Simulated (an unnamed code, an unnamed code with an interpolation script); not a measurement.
# From a coarse GW mesh to bands everywhere: K2PdBr4 (P4/mmm), part 2 of 2

Aim: the G0W0 bands of K2PdBr4 (P4/mmm) along the symmetry lines, with the gap off the mesh.

unnamed code; LDA, Wannier functions and G0W0, plane waves, PAW. Known limits of the many-body steps: not at the basis limit; no spin polarisation; d states lean on the start; no spin-orbit coupling; coarse k mesh.

So far. Step 2 (LDA bands): The gap is indirect, with the least direct gap 0.03 eV higher. Step 3 (Wannier functions (Br:4p Pd:4d) on 4×4×8): Near the gap the model misses directly solved bands by 0.2 meV r.m.s. and by 2 meV at most in the window tested. This tests the starting bands, not the corrections carried with them.

## 4. G0W0 at every point of the mesh: 2×2×4 mesh, 796 empty bands, screening to 130 eV, PAW set soft_1 files

Now the one-shot GW correction: screening in the RPA, then the self-energy of the levels asked for.

This step: G0W0 on LDA, plane waves, PAW; PAW set soft_1.

File input.yaml:

```yaml
crystal:
  lattice:
    - [7.409, 0.0, 0.0]
    - [0.0, 7.409, 0.0]
    - [0.0, 0.0, 4.309]
  atoms:
    - { symbol: K, position: [0.5, 0.0, 0.5] }
    - { symbol: K, position: [0.0, 0.5, 0.5] }
    - { symbol: Pd, position: [0.0, 0.0, 0.0] }
    - { symbol: Br, position: [0.23323, 0.23323, 0.0] }
    - { symbol: Br, position: [0.76677, 0.23323, 0.0] }
    - { symbol: Br, position: [0.76677, 0.76677, 0.0] }
    - { symbol: Br, position: [0.23323, 0.76677, 0.0] }
kpoints:
  mp_grid: { grid: [2, 2, 4] }
hamiltonian:
  xc: lda
  pseudopotentials: { kind: paw, paw: { folder: soft_1 }, xc_functional: pbe }
scf:
  occupations: { method: fixed }
gw:
  n_empty_bands: 796
  ecut_chi: 130.0
  qp_bands: [v16, c1]
  screening: { model: contour_deformation }
```

Launch:

```sh
$ dft run input.yaml --threads 8 --pin off --max-ram 18432MiB --backend cpu --events-out ev --progress --plain --runs-dir out
```

Numbers of over 12 decimals in the logs are rounded to 6 here.

The program printed:

```text
[...]
Crystal: 7 atoms, lattice volume = 236.535 Å³
Basis set: ecut = 420 eV, 4615 PW (Γ)
Bands: 39, of which v1, the nominal top of the filled ones, is band 32 counted from 1 (31 counted from 0)
Symmetry: 16 space group operations
[...]
k-points: 9 of 16
[...]
SCF iter   1: F=—  HF=-20625.271600 eV  |F-HF|=—  |Δ(HF+E_count)|=         —  Δρ=6.61e-2  dr2=1.71e1  ethr=3.10e-3  ⟨swp⟩=5.4  Hψ=1268  notcnv=0  defer=36
[...]
SCF iter  10: F=-20620.534573 eV  HF=-20620.534573 eV  |F-HF|=2.51e-8  |Δ(HF+E_count)|=   3.29e-7  Δρ=1.86e-6  dr2=2.02e-8  ethr=1.56e-10  ⟨swp⟩=13.0  Hψ=1518  notcnv=0
SCF 1 converged in 10 iterations: F = -20620.534573 eV  dr2 = 2.02e-8
[...]
G₀W₀ screening: q 1/9
[... further progress lines ...]
SCF converged after 10 iterations
Free energy (F): -20620.534573 eV
[...]
Internal energy: -20620.534573 eV  (E = F + TS)
E sigma→0 (E₀):  -20620.534573 eV
Fermi energy:    2.404418 eV
[...]
--- Band table (eV; the first three rows and the last of 9) ---
  k-point 0: bands = [... 28 lower, 1.5335, 1.9368, 2.3249, 2.3249, 4.4655, 5.8411, 7.1136, 8.5684, ... 3 higher]
  k-point 1: bands = [... 28 lower, 1.8694, 2.0002, 2.1619, 2.1619, 4.4898, 6.7469, 7.4663, 7.8162, ... 3 higher]
  k-point 2: bands = [... 28 lower, 2.0363, 2.0363, 2.0661, 2.1820, 4.5147, 6.3849, 7.9623, 8.1084, ... 3 higher]
  k-point 8: bands = [... 28 lower, 1.9543, 1.9543, 2.0437, 2.2614, 3.6551, 7.3008, 8.7972, 9.0832, ... 3 higher]
--- G₀W₀: contour deformation, 7 samples at zero and on the imaginary axis and 2 off it, 16 q-points, 796 empty bands' worth ---
  eigenvalues of the whole cell's RPA ε∞ on this k-mesh (on a slab, of 1 + 4πα/V) = 2.5037, 3.2923, 3.2923; static W/v taken at q = 0 is 0.325525
  bands read: the sum over 828 bands ends inside a degenerate multiplet in 1 slot, whose members it reads at an even weight; the widest, k=2: bands 828 to 829 (counted from 1) at 1/2 each
  `?` marks the rows in doubt; gw_qp.tsv's column doubts and the gw_qp event give each row's grounds
    ik  band        ε_KS         Σx   Σc(E_QP)       V_xc       Z   E_QP_lin       E_QP  E_QP is
     0    17     -1.8538   -19.8895     3.3695   -15.7510  0.6169    -2.5632    -2.6228  root
     0    18     -1.4334   -24.9809     2.7608   -21.6077  0.7342    -2.0275    -2.0458  root
     0    19     -1.4184   -21.4904     4.0964   -16.3934  0.6581    -2.4300    -2.4190  root
     0    20     -0.3603   -18.7597     2.5916   -15.0698  0.7270    -1.4662    -1.4585  root
     0    21     -0.3603   -18.7597     2.5916   -15.0698  0.7270    -1.4662    -1.4585  root
     0    22      0.2596   -24.7797     4.0622   -19.7204  0.7185    -0.7479    -0.7375  root
     0    23      0.2596   -24.7797     4.0622   -19.7204  0.7185    -0.7479    -0.7375  root
     0    24      0.8555   -19.3222     2.6520   -15.4945  0.7331    -0.3920    -0.3201  root
     0    25      1.4802   -28.4187     4.2998   -23.3206  0.7126     0.6523     0.6819  root
     0    26      1.5059   -19.7100     2.1195   -16.4666  0.7581     0.3408     0.3820  root
     0    27      1.5059   -19.7100     2.1195   -16.4666  0.7581     0.3408     0.3820  root
     0    28      1.5291   -19.9051     2.4495   -16.2437  0.7521     0.2617     0.3172  root
     0    29      1.5335   -27.7107     4.2629   -22.6007  0.7191     0.6561     0.6863  root
     0    30      1.9368   -20.0200     2.2807   -16.5249  0.7640     0.6803     0.7225  root
[...]
1    22      0.0190   -23.4707     3.9317   -18.5114  0.7686    -1.1314    -1.0087  root ?
     1    23      0.0190   -23.4707     3.9317   -18.5114  0.7686    -1.1314    -1.0087  root ?
[...]
2    19     -1.1280   -22.9765     4.2047   -17.7843  0.7319    -2.2210    -2.1154  root ?
[...]
2    23     -0.2101   -22.5304     3.8747   -17.6074  0.7269    -1.3609    -1.2584  root ?
     2    24     -0.2101   -22.5304     3.8747   -17.6074  0.7269    -1.3609    -1.2584  root ?
[...]
4    21     -0.0745   -22.5611     3.7794   -17.7459  0.7532    -1.2274    -1.1102  root ?
     4    22      0.0410   -23.6417     3.9557   -18.6640  0.7657    -1.0916    -0.9809  root ?
[...]
5    22     -0.2037   -22.5485     3.8795   -17.6262  0.7323    -1.3555    -1.2466  root ?
[...]
8    20     -0.3702   -21.5501     3.7872   -16.7184  0.7173    -1.5167    -1.4147  root ?
     8    21     -0.3702   -21.5501     3.7872   -16.7184  0.7173    -1.5167    -1.4147  root ?
[...]
8    29      1.9543   -28.4210     4.1596   -23.4005  0.7256     1.0613     1.0934  root
     8    30      1.9543   -28.4210     4.1596   -23.4005  0.7256     1.0613     1.0934  root
     8    31      2.0437   -27.7742     3.8428   -23.0489  0.7371     1.1344     1.1612  root
     8    32      2.2614   -29.7007     4.0853   -24.8265  0.7338     1.4546     1.4725  root
     8    33      3.6551   -17.4477    -2.9215   -21.5348  0.7645     4.8408     4.8208  root
```

Elapsed: 4 min, on 8 threads of Intel Xeon at 2.60GHz (Ice Lake), shared host; peak memory 8.7 GiB.

This step gave:

```yaml
bands_summed: 828
rpa_eps_infinity_on_this_mesh_eigenvalues: 2.504, 3.292, 3.292
plane_waves_in_the_screening_matrix: 777
q_points_in_the_mesh: 16
g0w0_gap_on_the_mesh: 3.143 eV
k_of_the_valence_top: -0.5, -0.5, -0.5
k_of_the_conduction_bottom: -0.5, -0.5, 0
starting_gap_on_the_mesh: 1.081 eV
z_at_the_valence_top: 0.7338
z_at_the_conduction_bottom: 0.7689
least_direct_g0w0_gap_on_the_computed_points: 3.186 eV
```

The gap on the mesh goes from 1.08 eV to 3.14 eV, a correction of +2.06 eV, though a band edge has moved to another state.

## 5. Interpolating the corrections

A script adds the corrections, carried to the Wannier functions and back, to the LDA levels, along the path and on a 9×9×13 mesh.

* G0W0 gap over the zone: 3.143 eV
* valence top at: A
* conduction bottom at: M
* starting gap over the zone: 1.081 eV
* least direct G0W0 gap: 3.186 eV
* G0W0 gap on the mesh: 3.143 eV
* valence width, start: 4.258 eV
* valence width, G0W0: 4.095 eV
* gap by a rigid shift: 3.143 eV

Levels solved directly plus the interpolated quasiparticle correction. Limits: finite bands, cutoff and mesh; no spin polarisation; d states lean on the start; no spin-orbit coupling; coarse k mesh. Quasiparticle bands along the path, in eV, zero at the valence-band top of each set:

```csv
point,band 29,band 30,band 31,band 32,band 33
Γ,-0.79,-0.75,-0.08,-0.08,4.15
halfway,-0.78,-0.62,-0.10,-0.05,3.95
X,-0.76,-0.57,-0.11,-0.01,3.78
halfway,-0.75,-0.35,-0.08,-0.03,3.43
M,-0.74,-0.26,-0.04,-0.04,3.14
halfway,-0.76,-0.43,-0.06,-0.06,3.66
Γ,-0.79,-0.75,-0.08,-0.08,4.15
halfway,-0.69,-0.42,-0.22,-0.22,4.17
Z,-0.63,-0.33,-0.33,-0.07,4.20
halfway,-0.54,-0.38,-0.31,-0.04,4.01
R,-0.49,-0.42,-0.30,-0.02,3.86
halfway,-0.40,-0.37,-0.34,-0.01,3.58
A,-0.38,-0.38,-0.31,0.00,3.35
halfway,-0.42,-0.36,-0.36,-0.03,3.78
Z,-0.63,-0.33,-0.33,-0.07,4.20
jump to X,-0.76,-0.57,-0.11,-0.01,3.78
halfway,-0.54,-0.38,-0.29,-0.17,3.82
R,-0.49,-0.42,-0.30,-0.02,3.86
jump to M,-0.74,-0.26,-0.04,-0.04,3.14
halfway,-0.37,-0.28,-0.24,-0.24,3.24
A,-0.38,-0.38,-0.31,0.00,3.35
```

The same for LDA:

```csv
point,band 29,band 30,band 31,band 32,band 33
Γ,-0.87,-0.47,-0.08,-0.08,2.06
X,-0.84,-0.65,-0.11,0.00,1.70
M,-0.81,-0.29,-0.03,-0.03,1.08
Γ,-0.87,-0.47,-0.08,-0.08,2.06
Z,-0.37,-0.37,-0.34,-0.22,2.11
R,-0.56,-0.50,-0.34,-0.16,1.78
A,-0.45,-0.45,-0.36,-0.14,1.25
Z,-0.37,-0.37,-0.34,-0.22,2.11
X,-0.84,-0.65,-0.11,0.00,1.70
R,-0.56,-0.50,-0.34,-0.16,1.78
M,-0.81,-0.29,-0.03,-0.03,1.08
A,-0.45,-0.45,-0.36,-0.14,1.25
```

Minima of the lowest conduction band, from levels solved directly at the displaced points, plus the interpolated correction; masses are left empty at degenerate points, on flat bands and where the interpolated correction rules the curvature; G0W0 masses are rough. Conduction valleys, by row:

```
point  k (reciprocal lattice)  valleys in the zone  G0W0 level above the valence top (eV)  LDA level above the valence top (eV)  G0W0 principal masses (m_e)  LDA principal masses (m_e)
    M     -0.500 -0.500 0.000                    1                                  3.143                                 1.081            0.524 0.524 4.215           0.512 0.512 4.999
```

Second differences of levels solved directly at the displaced points, plus the interpolated correction, at the quasiparticle band edges; no spin-orbit coupling; left empty where the band is flat or the interpolated correction rules the curvature. Effective masses, by row:

```
 carrier  point  Cartesian direction  band  LDA mass (m_e)  G0W0 mass (m_e)
    hole      A                  001    32           1.207            1.013
    hole      A                  111    32           3.137            2.618
electron      M                  100    33            0.51            0.523
electron      M                  010    33            0.51            0.523
electron      M                  001    33           5.016            4.227
electron      M                  110    33           0.511            0.524
electron      M                  111    33           0.729            0.739
```

Corrections by starting level (eV, on the run's own energy scale, so only their differences matter):

| start | correction |
| --- | --- |
| -4.26 | −0.77 |
| -3.96 | −0.62 |
| -3.68 | −1.00 |
| -2.83 | −1.09 |
| -2.47 | −1.04 |
| -2.26 | −1.09 |
| -2.10 | −1.00 |
| -1.68 | −1.11 |
| -1.33 | −1.20 |
| -0.92 | −1.11 |
| -0.84 | −1.19 |
| -0.54 | −0.82 |
| -0.36 | −0.88 |
| -0.22 | −0.78 |
| -0.03 | −0.95 |
| 1.08 | +1.13 |
| 2.11 | +1.16 |

## 6. LDA+SOC bands, for comparison

The many-body steps leave out spin-orbit coupling, so its effect is taken from a two-component run, with twice the bands.

This step: DFT, LDA with spin-orbit coupling, plane waves, PAW; PAW set soft_1.

Changes to input.yaml since step 4:

```diff
@@ -15,11 +15,18 @@
   mp_grid: { grid: [2, 2, 4] }
+  band_path:
+    path:
+      - [[0.0, 0.0, 0.0], [0.0, 0.5, 0.0], [0.5, 0.5, 0.0], [0.0, 0.0, 0.0], [0.0, 0.0, 0.5], [0.0, 0.5, 0.5], [0.5, 0.5, 0.5], [0.0, 0.0, 0.5]]
+      - [[0.0, 0.5, 0.0], [0.0, 0.5, 0.5]]
+      - [[0.5, 0.5, 0.0], [0.5, 0.5, 0.5]]
+    npoints: 10
 hamiltonian:
   xc: lda
-  pseudopotentials: { kind: paw, paw: { folder: soft_1 }, xc_functional: pbe }
+  pseudopotentials: { kind: paw_fr, paw: { folder: soft_1 }, xc_functional: pbe }
 scf:
-  occupations: { method: fixed }
-gw:
-  n_empty_bands: 796
-  ecut_chi: 130.0
-  qp_bands: [v16, c1]
-  screening: { model: contour_deformation }
+  occupations: { method: fermi_dirac, width: 0.02 }
+  n_extra_bands: 12
+magnetization:
+  noncollinear: true
+  spin_orbit: true
+output:
+  eigenvalues: true
```

The program printed:

```text
[...]
non-collinear run that drives no moment, with spin-orbit: no starting moment large enough to seed its density (crystal.atoms[].spin), no starting occupations that ask for one, no magnetisation constraint and no magnetic field, so the semilocal B_xc is pinned to zero
Crystal: 7 atoms, lattice volume = 236.535 Å³
Basis set: ecut = 420 eV, 4615 PW (Γ)
Bands: 76, of which v1, the nominal top of the filled ones, is band 64 counted from 1 (63 counted from 0)
Symmetry: 16 space group operations + 16 with time reversal
[...]
k-points: 9 of 16
Projection manifold: j_resolved (fully-relativistic pseudo-atomic orbitals)
[...]
SCF iter   1: F=—  HF=-20628.697989 eV  |F-HF|=—  |Δ(HF+E_count)|=         —  Δρ=6.61e-2  dr2=1.72e1  dr2_m=0.00e0 (ungated)  ethr=3.10e-3  |M|=0.00e0 ∫|m|=0.00e0 μB  |m|>n=0.0e0 m-floor=0.0e0 τ_xc=0.0e0  β_m=0.30  ⟨swp⟩=11.7  Hψ=1915  notcnv=0  defer=6
[...]
spin=Noncollinear: Resta preconditioning applied to the charge; magnetization (m_x, m_y, m_z) channels mix plain (no charge-response kernel on spin).
SCF iter   2: F=—  HF=-20625.572001 eV  |F-HF|=—  |Δ(HF+E_count)|=    3.13e0  Δρ=2.91e-2  dr2=3.12e0  dr2_m=0.00e0 (ungated)  ethr=3.10e-3  |M|=0.00e0 ∫|m|=0.00e0 μB  |m|>n=0.0e0 m-floor=0.0e0 τ_xc=0.0e0  β_m=0.36  ⟨swp⟩=3.7  Hψ=772  notcnv=0  defer=58
[...]
SCF iter  11: F=-20623.958376 eV  HF=-20623.958376 eV  |F-HF|=4.99e-9  |Δ(HF+E_count)|=   1.50e-8  Δρ=1.44e-6  dr2=1.04e-8  dr2_m=0.00e0 (ungated)  ethr=1.56e-10  |M|=0.00e0 ∫|m|=0.00e0 μB  |m|>n=0.0e0 m-floor=0.0e0 τ_xc=0.0e0  ⟨swp⟩=2.8  Hψ=694  notcnv=0
SCF 1 converged in 11 iterations: F = -20623.958376 eV  dr2 = 1.04e-8
[...]
SCF converged after 11 iterations
Magnetization: |M| = 0.0000 μB,  M = (+0.0000, +0.0000, +0.0000) μB
Absolute magnetization: 0.0000 μB (∫|m|)
  site 0: m = (+0.0000, +0.0000, +0.0000) μB, |m| = 0.0000 μB  (R = 1.40 Å)
  site 1: m = (+0.0000, +0.0000, +0.0000) μB, |m| = 0.0000 μB  (R = 1.40 Å)
  site 2: m = (+0.0000, +0.0000, +0.0000) μB, |m| = 0.0000 μB  (R = 1.01 Å)
  site 3: m = (+0.0000, +0.0000, +0.0000) μB, |m| = 0.0000 μB  (R = 1.01 Å)
  site 4: m = (+0.0000, +0.0000, +0.0000) μB, |m| = 0.0000 μB  (R = 1.01 Å)
  site 5: m = (+0.0000, +0.0000, +0.0000) μB, |m| = 0.0000 μB  (R = 1.01 Å)
  site 6: m = (+0.0000, +0.0000, +0.0000) μB, |m| = 0.0000 μB  (R = 1.01 Å)
Free energy (F): -20623.958376 eV
[...]
Internal energy: -20623.958376 eV  (E = F + TS)
E sigma→0 (E₀):  -20623.958376 eV
Fermi energy:    3.000202 eV
[...]
--- Band table (eV; the first three rows and the last of 9) ---
  k-point 0: bands = [... 60 lower, 2.3368, 2.3368, 2.4038, 2.4038, 4.4727, 4.4727, 5.8425, 5.8425, ... 8 higher]
  k-point 1: bands = [... 60 lower, 2.2326, 2.2326, 2.2543, 2.2543, 4.4957, 4.4957, 6.7484, 6.7484, ... 8 higher]
  k-point 2: bands = [... 60 lower, 2.1452, 2.1452, 2.3022, 2.3022, 4.5199, 4.5199, 6.3825, 6.3825, ... 8 higher]
  k-point 8: bands = [... 60 lower, 2.1815, 2.1815, 2.3272, 2.3272, 3.6628, 3.6628, 7.2971, 7.2971, ... 8 higher]
```

It took 25 s on 8 threads; peak memory 2.9 GiB; 3.1 min of CPU time.

This step gave:

* filled bands: 64
* gap: 0.9956 eV
* valence top at: M
* conduction bottom at: M
* least direct gap: 0.9956 eV

The gap stands −0.09 eV against LDA, and the valence top moves to (0.500, 0.500, 0.000).

## 7. Summary of results

| Property | Result |
| --- | --- |
| LDA gap | 1.08 eV |
| G0W0 gap over the zone | 3.14 eV, indirect |
| least direct G0W0 gap, in the model | 3.19 eV |
| with the spin-orbit change | 3.06 eV |
| GW settings | 2×2×4 mesh, 796 empty bands, screening to 130 eV, PAW set soft_1 files |
| known limits | not at the basis limit; no spin polarisation; d states lean on the start; no spin-orbit coupling; coarse k mesh |

What this shows: The Wannier model follows the LDA bands to under 1 meV r.m.s. near the gap. The G0W0 gap over the zone is 3.14 eV, indirect, from A to M; on the mesh alone it is 3.14 eV, nearly the same. The valence width in the model goes from 4.26 eV to 4.10 eV. At the band edge the lightest electron mass is 0.51 m_e at the start and 0.52 m_e in G0W0; the G0W0 masses rest on corrections from the 2×2×4 mesh alone and are rough. LDA+SOC gives a gap of 1.00 eV on the same path, a spin-orbit change of −0.09 eV that would bring the G0W0 gap to 3.06 eV. Bands and cutoff are finite, so the gap is not at the basis limit. The miss can reach some tenths of an eV and take either sign; the mesh is an error of its own. Above the frozen window of the model the interpolated levels need not meet the computed ones, even at points of the mesh. The 2×2×4 mesh is coarse for this cell (its supercell is 15 Å along the shortest edge). The RPA ε∞ on it, from the LDA start, is 2.50 and 3.29; such meshes misread the long-range screening, most where the gap is narrow. The runs have no spin polarisation. For a closed low-spin shell that is the natural state; where a d or f shell is open it is a constraint, and the gap is then not the crystal's own. With d states at the gap, one-shot GW leans hard on its start.

[Paths, hosts, dates, memory and timing lines, banners, echoed tables and standing remarks are left out of the program output.]

[Logs are printed without paths, hosts, clocks, repeated set-up lines and the standing remarks that a program may print on its own settings, such as how far it seeks lower states.]

[Runs of the session that timed out or met a known fault of the program may be left out.]

[Hosts, paths, dates, database ids (printed as entryN), source tags and the programs' standing remarks are cut or masked in the printed files.]
